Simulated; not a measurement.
**Si_C (site 1) in SiC (P6_3mc), charge −2**

How does the lattice of SiC (P6_3mc) respond to Si_C (site 1) at charge −2, and which states lie at the filling edge? The model is a cell of 108 host atoms with 1 C taken out and 1 Si put in.

Main program and level: unnamed code; plane-wave PAW DFT, r2SCAN; relaxation and single points of a defect supercell at fixed charge in a uniform background.

**1. Starting point**

The cell holds 108 atoms: 55 Si and 53 C. Cell: a = 9.236 Å, b = 9.236 Å, c = 15.108 Å, α = 90.0°, β = 90.0°, γ = 120.0°. It derives from SiC (space group P6_3mc). Nearest the centre at fractional (0.556, 0.444, 0.542): Si59 at 0.00 Å, Si89 at 1.89 Å, Si53 at 1.89 Å, Si101 at 1.89 Å, Si51 at 1.89 Å, C23 at 3.08 Å, C47 at 3.08 Å, C11 at 3.08 Å. The cell carries charge −2.

Screening for the image-charge correction: ε∞ = (7.09, 7.09, 7.35), ε0 = (10.43, 10.43, 10.95), computed on the host (DFPT, PBEsol, on the r2SCAN cell), and a cell off the functional's own equilibrium shifts the ionic part.

The cell's shortest repeat is 9.2 Å.

**2. Relaxing the atoms, r2SCAN**

Random displacements of about 0.05 Å break the site symmetry at the start, so that the relaxation can reach a distorted minimum if there is one. Forces are taken at one point at (¼, ¼, ¼). The cell holds 2 electrons more than the neutral one, with a uniform background that keeps it neutral on the whole.

Input file qm2.relax/input.yaml:

```yaml
crystal:
  lattice:
    - [9.23599493, 0.0, 0.0]
    - [-4.61799746, 7.99860624, 0.0]
    - [0.0, 0.0, 15.1078644]
  atoms:
    - { symbol: Si, position: [0.11111111, 0.22222222, 0.8329854] }
    - { symbol: Si, position: [0.22222222, 0.11111111, 0.3329854] }
    - { symbol: Si, position: [0.22222222, 0.11111111, 0.66650102] }
[... 1 atom line left out ...]
    - { symbol: Si, position: [0.0, 0.0, 0.49972248] }
[... 3 atom lines left out ...]
    - { symbol: C, position: [0.11111111, 0.22222222, 0.70799668] }
[... 1 atom line left out ...]
    - { symbol: C, position: [0.22222222, 0.11111111, 0.54152848] }
[... 2 atom lines left out ...]
    - { symbol: Si, position: [0.22222222, 0.44444444, 0.3329854] }
    - { symbol: Si, position: [0.22222222, 0.44444444, 0.66650102] }
[... 1 atom line left out ...]
    - { symbol: Si, position: [0.0, 0.33333333, 0.49972248] }
[... 5 atom lines left out ...]
    - { symbol: C, position: [0.22222222, 0.44444444, 0.54152848] }
[... 5 atom lines left out ...]
    - { symbol: Si, position: [0.0, 0.66666667, 0.49972248] }
[... 2 atom lines left out ...]
    - { symbol: C, position: [0.0, 0.66666667, 0.37436694] }
[... 4 atom lines left out ...]
    - { symbol: Si, position: [0.44444444, 0.22222222, 0.8329854] }
    - { symbol: Si, position: [0.55555556, 0.11111111, 0.3329854] }
    - { symbol: Si, position: [0.55555556, 0.11111111, 0.66650102] }
[... 1 atom line left out ...]
    - { symbol: Si, position: [0.33333333, 0.0, 0.49972248] }
[... 2 atom lines left out ...]
    - { symbol: C, position: [0.33333333, 0.0, 0.37436694] }
    - { symbol: C, position: [0.44444444, 0.22222222, 0.70799668] }
[... 1 atom line left out ...]
    - { symbol: C, position: [0.55555556, 0.11111111, 0.54152848] }
[... 1 atom line left out ...]
    - { symbol: Si, position: [0.44444444, 0.55555556, 0.8329854] }
    - { symbol: Si, position: [0.55555556, 0.44444444, 0.3329854] }
    - { symbol: Si, position: [0.55555556, 0.44444444, 0.66650102] }
[... 1 atom line left out ...]
    - { symbol: Si, position: [0.33333333, 0.33333333, 0.49972248] }
[... 2 atom lines left out ...]
    - { symbol: C, position: [0.33333333, 0.33333333, 0.37436694] }
    - { symbol: C, position: [0.44444444, 0.55555556, 0.70799668] }
[... 1 atom line left out ...]
    - { symbol: Si, position: [0.55555556, 0.44444444, 0.54152848] }
[... 2 atom lines left out ...]
    - { symbol: Si, position: [0.55555556, 0.77777778, 0.3329854] }
    - { symbol: Si, position: [0.55555556, 0.77777778, 0.66650102] }
[... 1 atom line left out ...]
    - { symbol: Si, position: [0.33333333, 0.66666667, 0.49972248] }
[... 2 atom lines left out ...]
    - { symbol: C, position: [0.33333333, 0.66666667, 0.37436694] }
[... 2 atom lines left out ...]
    - { symbol: C, position: [0.55555556, 0.77777778, 0.54152848] }
[... 5 atom lines left out ...]
    - { symbol: Si, position: [0.66666667, 0.0, 0.49972248] }
[... 3 atom lines left out ...]
    - { symbol: C, position: [0.77777778, 0.22222222, 0.70799668] }
[... 3 atom lines left out ...]
    - { symbol: Si, position: [0.77777778, 0.55555556, 0.8329854] }
    - { symbol: Si, position: [0.88888889, 0.44444444, 0.3329854] }
    - { symbol: Si, position: [0.88888889, 0.44444444, 0.66650102] }
[... 1 atom line left out ...]
    - { symbol: Si, position: [0.66666667, 0.33333333, 0.49972248] }
[... 2 atom lines left out ...]
    - { symbol: C, position: [0.66666667, 0.33333333, 0.37436694] }
    - { symbol: C, position: [0.77777778, 0.55555556, 0.70799668] }
[... 1 atom line left out ...]
    - { symbol: C, position: [0.88888889, 0.44444444, 0.54152848] }
[... 2 atom lines left out ...]
    - { symbol: Si, position: [0.88888889, 0.77777778, 0.3329854] }
    - { symbol: Si, position: [0.88888889, 0.77777778, 0.66650102] }
[... 1 atom line left out ...]
    - { symbol: Si, position: [0.66666667, 0.66666667, 0.49972248] }
[... 2 atom lines left out ...]
    - { symbol: C, position: [0.66666667, 0.66666667, 0.37436694] }
    - { symbol: C, position: [0.77777778, 0.88888889, 0.70799668] }
[... 1 atom line left out ...]
    - { symbol: C, position: [0.88888889, 0.77777778, 0.54152848] }
    - { symbol: C, position: [0.77777778, 0.88888889, 0.04152848] }
  host:
    repeats: [3, 3, 1]
    atoms:
      - { symbol: Si, position: [0.33333333, 0.66666667, 0.8329854] }
      - { symbol: Si, position: [0.66666667, 0.33333333, 0.3329854] }
      # ... 10 more atoms of the perfect host
total_charge: -2
basis:
  ecutwfc: 500
  xc_grid: 2
hamiltonian:
  xc: r2scan
  pseudopotentials: { kind: paw, paw: { folder: soft_1 } }
kpoints:
  mp_grid: { grid: [1, 1, 1], shift: [0.25, 0.25, 0.25] }
scf:
  occupations: { method: fixed }
  max_iter: 100
output:
  forces: true
  charged_corrections:
    epsilon: [7.09, 7.09, 7.35]
    static_epsilon: [10.43, 10.43, 10.95]
    defect_position: [0.555556, 0.444444, 0.541528]
relax:
  f_tol: 0.02
  max_steps: 80
  random_displacement: { amplitude: 0.05, seed: 5893 }
checkpoint:
  write: "../qm2.relax.run"
  compress: false
  write_wavefunctions: true
  write_every: 100000
```

On the command line:

```bash
dft run input.yaml --threads 8 --pin off --max-ram 15073MiB --backend cpu --events-out ev --progress --plain --runs-dir out
```

Numbers of over 12 decimals in the logs are rounded to 6 here.

What it wrote:

```text
[... repeated set-up lines and file paths are left out, and long positions are rounded to six places ...]
Engine: dft, aarch64-unknown-linux-gnu
Pseudopotentials: kind: paw
Pseudopotential: Si, paw, valence charge 4, recommended cutoff 500 eV (meta_gga), soft_1/Si.paw
Pseudopotential: C, paw, valence charge 4, recommended cutoff 500 eV (meta_gga), soft_1/C.paw
Functional definition: r2SCAN
  parameter k0 = 0.174
  parameter k1 = 0.065
  parameter a1 = 4.9479
  exchange = r2scan_x(k0 = k0, k1 = k1, a1 = a1)
  correlation = r2scan_c
Crystal: 108 atoms, lattice volume = 1116.095 Å³
Basis set: ecut = 500 eV, 28399 PW (Γ), exchange–correlation on 144×144×240 points (8 copies of the dense FFT grid, shifted against one another)
Bands: 325, of which v1, the nominal top of the filled ones, is band 217 counted from 1 (216 counted from 0)
Symmetry: 1 space group operations
k-points: 1
Non-local potential: Si, projectors of the file, l = 0: 2, l = 1: 2, l = 2: 1
Non-local potential: C, projectors of the file, l = 0: 2, l = 1: 2, l = 2: 1
PAW form: soft (Blöchl's): semilocal exchange-correlation on the pseudo side does not see the compensation charge
PAW frozen core: Si, regenerated for the run's functional (the file was generated under x = pbe(κ = 0.804, μ = 0.219515), c = pbe(β = 0.066725))
PAW frozen core: C, regenerated for the run's functional (the file was generated under x = pbe(κ = 0.804, μ = 0.219515), c = pbe(β = 0.066725))
PAW one-centre angular grid: Si, 302 points (default); XC on 160 Gauss nodes
PAW one-centre angular grid: C, 302 points (default); XC on 219 of its mesh's 2255 points in the sphere
Initial density: superposition of atomic densities (chi_scale 0.1, normalization cell, long waves kept (reshape's long-wave potential 0.27 eV rms))
Initial wavefunctions: pseudopotential atomic-orbital guess
Functional: x = r2scan, c = r2scan; τ floored in thin density (d = 2e-4 eV/Å³)
SCF iter   1: F=—  HF=-48542.250794 eV  |F-HF|=—  |Δ(HF+E_count)|=         —  Δρ=1.29e-1  dr2=2.36e2  dr2_τ=2.66e1  ethr=3.10e-3  ⟨swp⟩=6.0  Hψ=1121  notcnv=0  defer=104
preconditioner: auto → Resta (q_TF=auto, 2.331 Å⁻¹)  ε∞=3.9  [insulator: Δε(μ)=0.214 eV  Ē_g=13.587 eV  n_scr=244 (ndim 8)  ℏωp=23.2 eV  f_vac=0.000  ε∞_Penn≈3.9]
SCF iter   2: F=—  HF=-48485.412747 eV  |F-HF|=—  |Δ(HF+E_count)|=    5.68e1  Δρ=4.88e-2  dr2=2.59e1  dr2_τ=2.54e0  ethr=3.10e-3  ⟨swp⟩=4.0  Hψ=682  notcnv=0  defer=105
SCF iter   3: F=—  HF=-48487.192032 eV  |F-HF|=—  |Δ(HF+E_count)|=    1.78e0  Δρ=1.94e-2  dr2=7.59e0  dr2_τ=9.67e-2  ethr=3.10e-3  ⟨swp⟩=3.0  Hψ=767  notcnv=0  defer=105
SCF iter   4: F=—  HF=-48487.344796 eV  |F-HF|=—  |Δ(HF+E_count)|=   1.53e-1  Δρ=8.48e-3  dr2=3.98e0  dr2_τ=3.79e-2  ethr=1.75e-3  ⟨swp⟩=4.0  Hψ=647  notcnv=0  defer=104
SCF iter   5: F=—  HF=-48487.149106 eV  |F-HF|=—  |Δ(HF+E_count)|=   1.96e-1  Δρ=3.19e-3  dr2=3.54e-1  dr2_τ=2.03e-3  ethr=9.18e-4  ⟨swp⟩=2.0  Hψ=224  notcnv=0  defer=106
SCF iter   6: F=—  HF=-48487.153851 eV  |F-HF|=—  |Δ(HF+E_count)|=   4.75e-3  Δρ=9.58e-4  dr2=4.52e-2  dr2_τ=3.49e-4  ethr=8.15e-5  ⟨swp⟩=3.0  Hψ=283  notcnv=0  defer=106
SCF iter   7: F=—  HF=-48487.155033 eV  |F-HF|=—  |Δ(HF+E_count)|=   1.18e-3  Δρ=4.00e-4  dr2=1.29e-2  dr2_τ=7.23e-5  ethr=1.04e-5  ⟨swp⟩=3.0  Hψ=337  notcnv=0  defer=106
SCF iter   8: F=—  HF=-48487.154886 eV  |F-HF|=—  |Δ(HF+E_count)|=   1.47e-4  Δρ=2.29e-4  dr2=6.59e-3  dr2_τ=1.02e-5  ethr=2.96e-6  ⟨swp⟩=2.0  Hψ=222  notcnv=0  defer=106
SCF iter   9: F=—  HF=-48487.154207 eV  |F-HF|=—  |Δ(HF+E_count)|=   6.79e-4  Δρ=8.12e-5  dr2=7.60e-4  dr2_τ=2.82e-6  ethr=1.52e-6  ⟨swp⟩=2.0  Hψ=222  notcnv=0  defer=106
SCF iter  10: F=-48487.154174 eV  HF=-48487.154175 eV  |F-HF|=6.48e-7  |Δ(HF+E_count)|=   3.18e-5  Δρ=1.51e-5  dr2=2.79e-6  dr2_τ=3.18e-7  ethr=2.30e-9  ⟨swp⟩=4.0  Hψ=1271  notcnv=0
SCF 1 converged in 10 iterations: F = -48487.154174 eV  dr2 = 2.79e-6
  greatest PAW one-centre occupation: 0.773 electrons in one spin orbital (limit 2), on the Si atom at site 58 (counted from 0), in its partial waves of l = 0
relax step   1: F+E_penalty+E_count = -48487.15417428 eV  Δ(F+E_penalty+E_count) = +0.000e0 eV  max|allowed force component| = 1.056e1 eV/Å  Δτ_max = 0.0000 Å  (10 SCF iters, dr2 threshold 1.00e-5 eV, accepted)
[... the SCF cycles and remarks between the steps are left out from here to the last step ...]
relax step   2: F+E_penalty+E_count = -48493.21137372 eV  Δ(F+E_penalty+E_count) = -6.057e0 eV  max|allowed force component| = 2.343e0 eV/Å  Δτ_max = 0.1948 Å  (8 SCF iters, dr2 threshold 1.00e-4 eV, accepted)
relax step   3: F+E_penalty+E_count = -48494.69508732 eV  Δ(F+E_penalty+E_count) = -1.484e0 eV  max|allowed force component| = 5.381e-1 eV/Å  Δτ_max = 0.1600 Å  (7 SCF iters, dr2 threshold 1.00e-4 eV, accepted)
relax step   4: F+E_penalty+E_count = -48494.50140472 eV  Δ(F+E_penalty+E_count) = +1.937e-1 eV  max|allowed force component| = 4.214e-1 eV/Å  Δτ_max = 0.0977 Å  (6 SCF iters, dr2 threshold 1.81e-5 eV, rejected (line search))
relax step   5: F+E_penalty+E_count = -48494.74748419 eV  Δ(F+E_penalty+E_count) = -5.240e-2 eV  max|allowed force component| = 1.284e-1 eV/Å  Δτ_max = 0.0274 Å  (9 SCF iters, accepted)
relax step   6: F+E_penalty+E_count = -48494.75606101 eV  Δ(F+E_penalty+E_count) = -8.577e-3 eV  max|allowed force component| = 5.592e-2 eV/Å  Δτ_max = 0.0122 Å  (7 SCF iters, dr2 threshold 1.03e-6 eV, accepted)
relax step   7: F+E_penalty+E_count = -48494.74696064 eV  Δ(F+E_penalty+E_count) = +9.100e-3 eV  max|allowed force component| = 1.423e-1 eV/Å  Δτ_max = 0.0181 Å  (7 SCF iters, rejected (line search))
relax step   8: F+E_penalty+E_count = -48494.75858842 eV  Δ(F+E_penalty+E_count) = -2.527e-3 eV  max|allowed force component| = 2.976e-2 eV/Å  Δτ_max = 0.0090 Å  (7 SCF iters, accepted)
SCF iter   1: F=—  HF=-48494.760245 eV  |F-HF|=—  |Δ(HF+E_count)|=         —  Δρ=5.26e-4  dr2=4.93e-3  dr2_τ=2.93e-3  ethr=8.13e-6  ⟨swp⟩=5.0  Hψ=619  notcnv=0  defer=106
SCF iter   2: F=—  HF=-48494.760209 eV  |F-HF|=—  |Δ(HF+E_count)|=   3.67e-5  Δρ=2.98e-4  dr2=2.99e-3  dr2_τ=1.32e-5  ethr=1.14e-6  ⟨swp⟩=2.0  Hψ=458  notcnv=0  defer=106
SCF iter   3: F=—  HF=-48494.760111 eV  |F-HF|=—  |Δ(HF+E_count)|=   9.72e-5  Δρ=1.95e-4  dr2=2.11e-3  dr2_τ=8.26e-6  ethr=6.89e-7  ⟨swp⟩=2.0  Hψ=297  notcnv=0  defer=106
SCF iter   4: F=—  HF=-48494.759998 eV  |F-HF|=—  |Δ(HF+E_count)|=   1.14e-4  Δρ=4.16e-5  dr2=1.35e-5  dr2_τ=4.41e-7  ethr=4.86e-7  ⟨swp⟩=3.0  Hψ=342  notcnv=0  defer=104
SCF iter   5: F=—  HF=-48494.759532 eV  |F-HF|=—  |Δ(HF+E_count)|=   4.66e-4  Δρ=9.86e-6  dr2=9.84e-7  dr2_τ=7.99e-8  ethr=3.11e-9  ⟨swp⟩=2.0  Hψ=428  notcnv=0  defer=104
SCF iter   6: F=-48494.759532 eV  HF=-48494.759532 eV  |F-HF|=2.15e-9  |Δ(HF+E_count)|=   2.51e-7  Δρ=2.62e-6  dr2=6.08e-8  dr2_τ=1.26e-8  ethr=2.30e-11  ⟨swp⟩=3.0  Hψ=1148  notcnv=0
SCF 9 converged in 6 iterations: F = -48494.759532 eV  dr2 = 6.08e-8
relax step   9: F+E_penalty+E_count = -48494.75953217 eV  Δ(F+E_penalty+E_count) = -9.438e-4 eV  max|allowed force component| = 1.157e-2 eV/Å  Δτ_max = 0.0047 Å  (6 SCF iters, accepted)
NSCF: frozen V_eff on 1 k-points
the band table was solved once a step of the walk had ended and its energy, with any forces and stress, was formed, with the checks that follow a solve (1751 applications of the Hamiltonian). They found nothing against the state; [...]
iter 1 solved again at ethr=1.41e-11 eV; its pass at ethr=3.10e-3 eV (dr2=6.10e-8 eV) is discarded
SCF iter   1: F=—  HF=-48494.759532 eV  |F-HF|=—  |Δ(HF+E_count)|=         —  Δρ=2.63e-6  dr2=6.10e-8  dr2_τ=1.26e-8  ethr=1.41e-11  ⟨swp⟩=1.0  Hψ=903  notcnv=0
SCF iter   2: F=-48494.759532 eV  HF=-48494.759532 eV  |F-HF|=9.50e-9  |Δ(HF+E_count)|=   8.78e-9  Δρ=1.38e-6  dr2=1.42e-8  dr2_τ=5.77e-10  ethr=1.41e-11  ⟨swp⟩=3.0  Hψ=762  notcnv=0
SCF 10 converged in 2 iterations: F = -48494.759532 eV  dr2 = 1.42e-8
NSCF: frozen V_eff on 1 k-points
the band table was solved once a step of the walk had ended and its energy, with any forces and stress, was formed, with the checks that follow a solve (1059 applications of the Hamiltonian). They found nothing against the state; [...]
SCF converged after 2 iterations
Free energy (F): -48494.759532 eV
Harris-Foulkes:  -48494.759532 eV  (|F-HF|=9.50e-9)
Internal energy: -48494.759532 eV  (E = F + TS)
E sigma→0 (E₀):  -48494.759532 eV
Fermi energy:    12.171725 eV
--- Per-component energies (eV) ---
  E_band       = 1416.097152
  E_kinetic    = 7224.532657
  E_local      = -5086.586013  (includes V_loc(G=0)·N_el)
  E_nonlocal   = 2395.528554
  E_hartree    = 1740.901966
  E_xc         = -5515.586915
  E_vxc        = -6394.086403  (∫ρ·V_xc dr)
  E_paw        = -33895.239145  (= ΣΔE_a)
  E_vpaw       = -502.381587  (= ΣTr[D̂ρ^β])
  E_aug_tail   = 0.000816  (compensation charges beyond the density's cutoff)
  E_vtau       = 297.285313  (kinetic-family band-sum trace: ∫τ·v_τ [+ j·A + Jᵃ·Aᵃ] dr)
  E_ewald      = -15352.794616
  E_core_change = -5.516836  (= ΣΔE_core)
  E_smearing   = -0.000000  (= −TS)
  E_closure    = 0.000000  (closes the sum)
  E_deformation_potential = -36.393836  (in the stress; not in F)
  Σ components = -48494.759532   (vs F -48494.759532, Δ=0.00e0)
--- Forces (eV/Å), atoms counted from 1 ---
  atom   1  Si    -0.00213810     0.00054988    -0.00057621
  atom   2  Si    -0.00074293    -0.00731095    -0.00985187
  [... 8 atoms left out ...]
  atom  11  C      0.00043334    -0.00305720     0.00420672
  [... 11 atoms left out ...]
  atom  23  C      0.00449207    -0.00145753     0.00095086
  [... 23 atoms left out ...]
  atom  47  C     -0.00001129    -0.00062471     0.00257717
  [... 3 atoms left out ...]
  atom  51  Si    -0.00396200     0.00438880    -0.00414643
  [... 1 atom left out ...]
  atom  53  Si     0.00471718     0.00280782     0.00282456
  [... 5 atoms left out ...]
  atom  59  Si    -0.00614023     0.00287707     0.01112293
  [... 11 atoms left out ...]
  atom  71  C      0.00007593    -0.00660912    -0.00014913
  [... 17 atoms left out ...]
  atom  89  Si    -0.01036465     0.00223896    -0.00487675
  [... 11 atoms left out ...]
  atom 101  Si     0.00170747    -0.00209415    -0.00034341
  [... 5 atoms left out ...]
  atom 107  C      0.00153227    -0.00063564    -0.00090919
  [... 1 atom left out ...]
  max |Σ_I F_I| component: 4.73e-2 eV/Å
--- Charged-cell corrections in eV (Makov–Payne, q = -2.000 e, ε = [10.430, 10.430, 10.950]) ---
  F (periodic)     = -48494.759532  (uncorrected; the corrections below are reported, never added to it)
  E_corr1          = +0.666091  (monopole, q²α_M/2ε̄L, of the cell on which ε is isotropic)
  F Makov-Payne    = -48494.093441  (F + E_corr1; no measured alignment; for a localised charge, not one spread in a band: unchecked)
  no potential alignment in this run, which stands beside a crystal: run the host's input off dft write-host-input, and read the two finished runs by dft place-levels (neither reads a slab, a wire or a sheet, whose cell leaves a vacuum)
--- Band table (eV) ---
  k-point 0: bands = ["-6.4304", "-6.1515", "-5.9616", "-5.9173", [... 317 left out ...] "18.1804", "18.1989", "18.2151", "18.2479"]
--- Relaxed structure (9 steps of the walk, 7 accepted, 0 SCFs on fresh bases) ---
  F+E_penalty+E_count = -48494.75953217 eV   max|allowed force component| = 1.157e-2 eV/Å
  atoms:
    - { symbol: Si, position: [0.114844, 0.222257, 0.832923] }
    - { symbol: Si, position: [0.217064, 0.109228, 0.330656] }
    [... 8 atoms left out ...]
    - { symbol: C, position: [0.215940, 0.105022, 0.542220] }
    [... 11 atoms left out ...]
    - { symbol: C, position: [0.216059, 0.444521, 0.541849] }
    [... 23 atoms left out ...]
    - { symbol: C, position: [0.552844, 0.104746, 0.541792] }
    [... 3 atoms left out ...]
    - { symbol: Si, position: [0.556574, 0.444212, 0.686440] }
    [... 1 atom left out ...]
    - { symbol: Si, position: [0.302497, 0.318164, 0.493811] }
    [... 5 atoms left out ...]
    - { symbol: Si, position: [0.553281, 0.444107, 0.544017] }
    [... 11 atoms left out ...]
    - { symbol: C, position: [0.553865, 0.782212, 0.541973] }
    [... 17 atoms left out ...]
    - { symbol: Si, position: [0.678119, 0.319035, 0.493974] }
    [... 11 atoms left out ...]
    - { symbol: Si, position: [0.679502, 0.694742, 0.493911] }
    [... 5 atoms left out ...]
    - { symbol: C, position: [0.893137, 0.782158, 0.542370] }
    [... 1 atom left out ...]
```

It took 2.6 min on 8 threads of Arm Neoverse V1, shared host; peak memory 3.1 GiB.

Step by step:

| step | energy less that of the first step (eV) | largest force component (eV/Å) |
| --- | --- | --- |
| 1 | 0.0000 | 10.5645 |
| 2 | -6.0572 | 2.3428 |
| 3 | -7.5409 | 0.5381 |
| 4 | -7.3472 | 0.4214 |
| 5 | -7.5933 | 0.1284 |
| 6 | -7.6019 | 0.0559 |
| 7 | -7.5928 | 0.1423 |
| 8 | -7.6044 | 0.0298 |
| 9 | -7.6054 | 0.0116 |

Relaxation steps 4, 7 were tried and not accepted.

The atoms that moved most (Å, from the sites as typed, ahead of the random displacement, the mean shift of all atoms taken out):

```
 atom      dx      dy      dz  length
 Si51   0.012   0.001   0.297   0.297
 Si53  -0.213  -0.119  -0.093   0.261
Si101  -0.009   0.227  -0.092   0.245
 Si89   0.174  -0.112  -0.091   0.226
  C56  -0.067  -0.022  -0.066   0.096
  C93   0.052   0.025   0.073   0.093
  C45   0.013  -0.045   0.076   0.089
 C104  -0.033   0.037  -0.064   0.081
```

The largest force component ends at 0.0116 eV/Å, within the tolerance of 0.02 eV/Å. The energy fell by 7.61 eV, counted from the randomly displaced start.

Neighbours of Si59 at the end:

```csv
atom,distance (Å)
Si89,2.137
Si101,2.143
Si53,2.145
Si51,2.152
C23,3.117
C71,3.120
C57,3.123
C11,3.124
C107,3.131
C47,3.133
C95,3.133
C45,3.140
C93,3.154
Si50,3.179
C92,3.182
```

[end of part 1 of 2]

[Logs are printed without paths, hosts, clocks, repeated set-up lines and the standing remarks that a program may print on its own settings, such as how far it seeks lower states.]

[Hosts, paths, dates, database ids (printed as entryN), source tags and the programs' standing remarks are cut or masked in the printed files.]

[A defect's name tells the site on which it was built; relaxed atoms can leave that site.]

[For some hosts the program warned that the k-mesh of the response run may be too coarse for force constants and the static dielectric constant; such warnings are not shown here.]
